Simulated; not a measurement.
# B2O3 (Cmc2_1): V_O (site 1), q = +1, part 2 of 2

How does the lattice of B2O3 (Cmc2_1) respond to V_O (site 1) at charge +1, and which states lie at the filling edge? The model is a cell of 80 host atoms with 1 O taken out.

Plane-wave PAW DFT, PBEsol and r2SCAN; relaxation and single points of a defect supercell at fixed charge in a uniform background.

So far: Set-up; Relaxation, PBEsol.

### 3. Levels and charges at this geometry

Level of this step: plane-wave PAW DFT, PBEsol; single point of a charged defect supercell on the structure relaxed with PBEsol.

This run also reports how far each state near the gap is spread, and the spin density at the nuclei.

qp1_M1.point/input.yaml

```yaml
crystal:
  checkpoint: "../qp1_M1.relax.run"
  host: checkpoint
total_charge: 1
basis:
  ecutwfc: 420
  xc_grid: 2
hamiltonian:
  xc: pbesol
kpoints:
  mp_grid: { grid: [1, 1, 1], shift: [0.25, 0.25, 0.25] }
magnetization:
  spin_polarized: true
  initial_magnetization: 1
  spin_locking: { lock_magnetization: hard }
scf:
  occupations: { method: fixed }
  max_iter: 80
output:
  forces: true
  eigenvalues: true
  charged_corrections:
    epsilon: [3.12, 2.97, 3.02]
    static_epsilon: [6.32, 6.24, 6.26]
    defect_position: [0.622559, 0.377441, 0.500093]
  eigenstates: { localisation: true }
  populations: true
  efg: {}
checkpoint:
  read: "../qp1_M1.relax.run"
  write: "../qp1_M1.point.run"
  compress: false
  write_wavefunctions: false
  write_every: 100000
```

The run is started by

```sh
$ dft run input.yaml --threads 2 --pin off --max-ram 3768MiB --backend cpu --events-out ev --progress --plain --runs-dir out
```

Numbers of over 12 decimals in the logs are rounded to 6 here.

The program printed:

```text
[...]
crystal.checkpoint: the structure is that of <dir>, a `relax` run, at its step 6: its result, under pbesol at a charge of 1 e; 79 atoms read, 0 with a starting moment; crystal.structure_sha256 for this input is
[...]
Crystal: 79 atoms, lattice volume = 598.497 Å³
Basis set: ecut = 420 eV, 11727 PW (Γ), exchange–correlation on 128×128×120 points (8 copies of the dense FFT grid, shifted against one another)
Bands: 268, of which v1, the nominal top of the filled ones, is band 189 counted from 1 (188 counted from 0)
Symmetry: 1 space group operations
[...]
k-points: 1
[...]
Stability of the state it starts from, as read at its close in the collinear treatment: not read negative (Ritz values of 1 − χ₀K, real part plus size of imaginary part, from 0.88 to 1.3, by its mixing steps under no symmetry); [...]
Starting moments: Σ|m| = 1 μB on 79 of 79 sites; this step starts from the density that it was given
[...]
SCF iter   1: F=—  HF=-31322.856753 eV  |F-HF|=—  |Δ(HF+E_count)|=         —  Δρ=2.62e-6 (↑2.62e-6 ↓2.62e-6)  dr2=6.18e-8  dr2_m=1.85e-10  M=1.000 μB ∫|m|=1.025 μB  β_m=0.30  ethr=5.17e-11  ⟨swp⟩=4.0  Hψ=1264  notcnv=0
[...]
SCF iter   2: F=-31322.856753 eV  HF=-31322.856753 eV  |F-HF|=7.39e-9  |Δ(HF+E_count)|=  5.57e-10  Δρ=1.75e-6 (↑1.75e-6 ↓1.75e-6)  dr2=2.93e-8  dr2_m=1.08e-10  M=1.000 μB ∫|m|=1.025 μB  ethr=1.64e-11  ⟨swp⟩=3.0  Hψ=970  notcnv=0
SCF 1 converged in 2 iterations: F = -31322.856753 eV  dr2 = 2.93e-8
[...]
SCF converged after 2 iterations
[...]
Magnetization: 1.0000 μB (189.0000 up, 188.0000 down)
Absolute magnetization: 1.0262 μB (∫|ρ↑−ρ↓|, with the PAW one-centre terms)
[...]
Per-site moments (μB) at R_I (Å): [(1.0740532624757322e-5, 0.569443), (2.3597905879189862e-5, 0.568494), (1.5159440382869136e-6, 0.569521), [... 76 left out ...]
Free energy (F): -31322.856753 eV
[...]
Internal energy: -31322.856753 eV  (E = F + TS)
E sigma→0 (E₀):  -31322.856753 eV
Fermi energy:    8.170213 (↑ 8.170213, ↓ 5.612785) eV
[...]
--- Forces (eV/Å), atoms counted from 1 ---
  atom   1  B     -0.00039048    -0.00067497    -0.00048058
  atom   2  B     -0.00167076     0.00187381    -0.00044792
  [... 1 atom left out ...]
  atom   4  B     -0.00193205     0.00179685     0.00321085
  [... 4 atoms left out ...]
  atom   9  O     -0.00573816     0.00290217    -0.00225422
  [... 2 atoms left out ...]
  atom  12  B      0.01025124     0.00001634    -0.00089751
  [... 4 atoms left out ...]
  atom  17  O     -0.00496674    -0.00135617     0.00550183
  [... 30 atoms left out ...]
  atom  48  O      0.00051655    -0.00467110    -0.00394051
  atom  49  O     -0.00303365    -0.00290852    -0.00252637
  [... 10 atoms left out ...]
  atom  60  B      0.00096383     0.00162268     0.00149837
  [... 6 atoms left out ...]
  atom  67  O      0.00304747     0.00039520    -0.00200660
  [... 4 atoms left out ...]
  atom  72  B     -0.00596174    -0.00010636     0.00091216
  [... 6 atoms left out ...]
  atom  79  O      0.00384864    -0.00246977     0.00224490
  max |Σ_I F_I| component: 5.90e-5 eV/Å
--- PAW observables at the nuclei: V_zz in 10²¹ V/m², potentials from the cell's mean, atoms counted from 1 ---
  [... 6 lines on atoms farther from the defect left out ...]
  atom   4  B  V_zz =    -1.050537   η = 0.1545   by run symmetry: allowed
            electrostatic potential = -321.109450 V   contact ρ = 480.791239 e/Å³   contact ρ_s (e/Å³): all electrons +0.002112, valence +0.001718
  [... 8 lines on atoms farther from the defect left out ...]
  atom   9  O  V_zz =   -13.061984   η = 0.0926   by run symmetry: allowed
[...]
atom  12  B  V_zz =    +0.532295   η = 0.3670   by run symmetry: allowed
[...]
atom  17  O  V_zz =   -11.752760   η = 0.1639   by run symmetry: allowed
[...]
atom  48  O  V_zz =   -11.771357   η = 0.2802   by run symmetry: allowed
[...]
atom  49  O  V_zz =   -11.777661   η = 0.2790   by run symmetry: allowed
[...]
atom  60  B  V_zz =    -1.049609   η = 0.1519   by run symmetry: allowed
[...]
atom  67  O  V_zz =   -13.072430   η = 0.0917   by run symmetry: allowed
[...]
atom  72  B  V_zz =    +0.519994   η = 0.3754   by run symmetry: allowed
[...]
atom  79  O  V_zz =   -11.767601   η = 0.1637   by run symmetry: allowed
[...]
F Makov-Payne    = n/a  (the rows are of the electrons' constant alone; dft place-levels tells what screens the charge)
[...]
--- Band table (eV) ---
[...]
--- Löwdin populations: 79 sites ---
  site symbol       q [e]    m [muB]
     0      B      2.3999     0.0000
     1      B      2.4001     0.0003
  [... 1 atom left out ...]
     3      B      2.3978     0.0015
  [... 4 atoms left out ...]
     8      O      6.2792     0.0238
  [... 2 atoms left out ...]
    11      B      2.5017     0.3735
  [... 4 atoms left out ...]
    16      O      6.2747     0.0285
  [... 30 atoms left out ...]
    47      O      6.2748     0.0311
    48      O      6.2748     0.0311
  [... 10 atoms left out ...]
    59      B      2.3978     0.0015
  [... 6 atoms left out ...]
    66      O      6.2792     0.0239
  [... 4 atoms left out ...]
    71      B      2.5028     0.3760
  [... 6 atoms left out ...]
    78      O      6.2748     0.0286
  spilling = 0.007295 (of n_electrons = 377.000000)
```

It took 35 s on 2 threads of Arm Neoverse V2, shared host; peak memory 1.7 GiB.

States next to the filling edge at the first k-point, on the run's own zero (eigenstates.tsv). The participation number counts the atoms that a state is spread over, of 79; bands count from 0.

```
spin  band  energy (eV)  occupation  participation  largest share on  share
down   182        5.409        1.00           24.3               O36   0.09
down   183        5.438        1.00           29.4               O36   0.09
down   184        5.490        1.00           29.0                O6   0.10
down   185        5.515        1.00           23.7               O26   0.11
down   186        5.532        1.00           24.3               O26   0.10
down   187        5.613        1.00           33.5               O26   0.07
down   188        9.665        0.00            5.1               B72   0.30
down   189       12.689        0.00            4.9               B12   0.31
down   190       14.358        0.00           54.2               B72   0.05
down   191       14.453        0.00           52.1               B72   0.05
down   192       14.507        0.00           54.3               B14   0.05
  up   183        5.434        1.00           29.0               O36   0.09
  up   184        5.486        1.00           29.3                O6   0.09
  up   185        5.512        1.00           23.8               O26   0.10
  up   186        5.530        1.00           24.1               O26   0.10
  up   187        5.609        1.00           32.9               O26   0.07
  up   188        8.170        1.00            5.5               B72   0.29
  up   189       11.506        0.00            4.4               B12   0.33
  up   190       14.205        0.00           35.6               B12   0.08
  up   191       14.337        0.00           41.4               B72   0.07
  up   192       14.487        0.00           52.2               B14   0.05
  up   193       14.580        0.00           61.9               B60   0.04
```

Under PBEsol at one point at (¼, ¼, ¼), the highest filled state is spin up, spread over 6 of 79 atoms, and the lowest empty one, 1.49 eV above it, is spin down, spread over 5 of 79 atoms.

Valence electrons by atom (Löwdin), nearest atoms first, with the excess over far atoms of the same element, which can also hold differences between inequivalent host sites (the log counts sites from 0):

```
atom  distance from the centre (Å)  electrons  excess
 B12                          1.55      2.502   0.103
 B72                          1.55      2.503   0.104
 O48                          2.27      6.275  -0.060
 O49                          2.27      6.275  -0.060
  O9                          2.40      6.279  -0.055
 O67                          2.41      6.279  -0.055
 O17                          2.41      6.275  -0.060
 O79                          2.41      6.275  -0.060
```

The largest moments in the atoms' spheres: B72 0.07, B12 0.07, O49 0.03, O48 0.03, O79 0.02, O17 0.02 μB.

Contact couplings A = (2/3) μ0 ge μB gN μN ρs / (2S h), for each element's most abundant magnetic isotope:

```
atom  isotope  distance from the centre (Å)  contact spin density (e/Å³)  A (MHz)
 B72      11B                          1.55                        0.691    146.9
 B12      11B                          1.55                        0.682    145.0
 O67      17O                          2.41                        0.433    -38.9
  O9      17O                          2.40                        0.431    -38.7
 O79      17O                          2.41                        0.289    -25.9
 O17      17O                          2.41                        0.288    -25.9
 O49      17O                          2.27                        0.259    -23.3
 O48      17O                          2.27                        0.259    -23.3
 B33      11B                          3.82                       0.0359      7.6
 B32      11B                          3.82                       0.0359      7.6
```

### 4. Single point, r2SCAN

r2SCAN on the same structure is run to see how far the result rests on the functional, though not on the errors that semilocal functionals share.

qp1_M1.r2scan/input.yaml

```yaml
crystal:
  checkpoint: "../qp1_M1.relax.run"
  host: checkpoint
total_charge: 1
basis:
  ecutwfc: 500
  xc_grid: 2
hamiltonian:
  xc: r2scan
kpoints:
  mp_grid: { grid: [1, 1, 1], shift: [0.25, 0.25, 0.25] }
magnetization:
  spin_polarized: true
  initial_magnetization: 1
  spin_locking: { lock_magnetization: hard }
scf:
  occupations: { method: fermi_dirac, width: 0.01 }
  max_iter: 80
output:
  forces: true
  eigenvalues: true
  charged_corrections:
    epsilon: [3.12, 2.97, 3.02]
    static_epsilon: [6.32, 6.24, 6.26]
    defect_position: [0.622559, 0.377441, 0.500093]
checkpoint:
  write: "../qp1_M1.r2scan.run"
  compress: false
  write_wavefunctions: false
  write_every: 100000
```

The program printed:

```text
[...]
Warning: This run holds its total moment fixed (magnetization.spin_locking.lock_magnetization: hard) and mixes its density by anderson or broyden (scf.mixing.algorithm, typed or taken by auto). [...]
[...]
Crystal: 79 atoms, lattice volume = 598.497 Å³
Basis set: ecut = 500 eV, 15203 PW (Γ), exchange–correlation on 144×144×128 points (8 copies of the dense FFT grid, shifted against one another)
Bands: 268, of which v1, the nominal top of the filled ones, is band 189 counted from 1 (188 counted from 0)
Symmetry: 1 space group operations
[...]
k-points: 1
[...]
Starting moments: Σ|m| = 1 μB on 79 of 79 sites
[...]
--- Forces (eV/Å), atoms counted from 1 ---
  atom   1  B     -0.06128861     0.01824788     0.01291997
  atom   2  B      0.07473512    -0.02954412     0.00514772
  [... 1 atom left out ...]
  atom   4  B      0.06983409     0.04649921    -0.00232269
  [... 4 atoms left out ...]
  atom   9  O      0.01170436    -0.05867467    -0.02468718
  [... 2 atoms left out ...]
  atom  12  B     -0.02841562    -0.00522188     0.04009611
  [... 4 atoms left out ...]
  atom  17  O      0.00262122     0.00291166    -0.08186834
  [... 30 atoms left out ...]
  atom  48  O     -0.00050527     0.06963809    -0.00645943
  atom  49  O     -0.00012872     0.06931995    -0.00568370
  [... 10 atoms left out ...]
  atom  60  B     -0.07112920     0.04639905    -0.00323071
  [... 6 atoms left out ...]
  atom  67  O     -0.01328940    -0.05888069    -0.02585865
  [... 4 atoms left out ...]
  atom  72  B      0.02966017    -0.00568865     0.04227004
  [... 6 atoms left out ...]
  atom  79  O     -0.00297185     0.00166318    -0.08370136
  max |Σ_I F_I| component: 5.50e-3 eV/Å
[...]
--- Band table (eV) ---
[...]
[key lines of the parts left out:]
SCF converged after 16 iterations
Magnetization: 1.0000 μB (189.0000 up, 188.0000 down)
Free energy (F): -31815.012433 eV
Fermi energy:    9.013739 (↑ 9.704657, ↓ 7.719758) eV
```

It took 1.7 min on 2 threads; peak memory 2.5 GiB.

Under r2SCAN at one point at (¼, ¼, ¼) the largest force component on this structure is 0.09 eV/Å. Filled and empty levels lie 2.36 eV apart, against 1.49 eV under PBEsol at the same k-points.

The largest moments in the atoms' spheres: B72 0.07, B12 0.07, O49 0.03, O48 0.03, O79 0.02, O17 0.02 μB.

From the caveats of place-levels on the PBEsol run of this state at one point at (¼, ¼, ¼), each cut to its opening words:

- charge +1 (1 μB): how wide its charge is, is not read beside other atoms or cores, and a band state would take no correction
- charge +1 (1 μB): its displacements don't fall off away from the defect: farther atoms stand 0.012 Å off the host's places

### 5. Outcome

```json
{
  "charge": "+1",
  "total moment": "1.00 μB, locked in the input",
  "energy gained in the first finished relaxation of this state as set up": "3.56 eV, from the randomly displaced start",
  "largest displacement from the ideal sites (PBEsol)": "0.17 Å",
  "atoms nearest to the centre (PBEsol)": "B 1.55, B 1.55, O 2.27, O 2.27, O 2.40, O 2.41, O 2.41, O 2.41 Å",
  "highest filled state at the first k-point": "spin up, spread over 6 of 79 atoms",
  "lowest empty state at the first k-point": "1.49 eV above it, spin down, spread over 5 of 79 atoms",
  "largest contact hyperfine coupling": "147 MHz (11B, B72)"
}
```

In words: At charge +1 the cell relaxes by 3.56 eV from its start (a figure that depends in part on that start) in its first finished relaxation; after the last one (PBEsol) atoms stand up to 0.17 Å from the ideal sites; at the first k-point the highest filled state is spread over 6 of 79 atoms and the lowest empty one lies 1.49 eV above it. place-levels (PBEsol) holds charge +1 at 1 μB, and puts (+2/+1) at 3.01 eV (no change of the lowest state) and (+1/0) at 1.88 eV (no change of the lowest state) above the valence top, with a gap of 8.41 eV. The energy fell by 3.562 eV from the randomly displaced start; against the sites as typed, B12 ends farthest off, by 0.17 Å, once the mean shift is taken out. Keep in mind: one k-point off the zone centre stands for the whole zone; the images are only 8.3 Å apart; PBEsol makes the gap too small and tends to spread out bound carriers.

[Logs are printed without paths, hosts, clocks, repeated set-up lines and the standing remarks that a program may print on its own settings, such as how far it seeks lower states.]

[Hosts, paths, dates, database ids (printed as entryN), source tags and the programs' standing remarks are cut or masked in the printed files.]

[A defect's name tells the site on which it was built; relaxed atoms can leave that site.]

[For some hosts the program warned that the k-mesh of the response run may be too coarse for force constants and the static dielectric constant; such warnings are not shown here.]
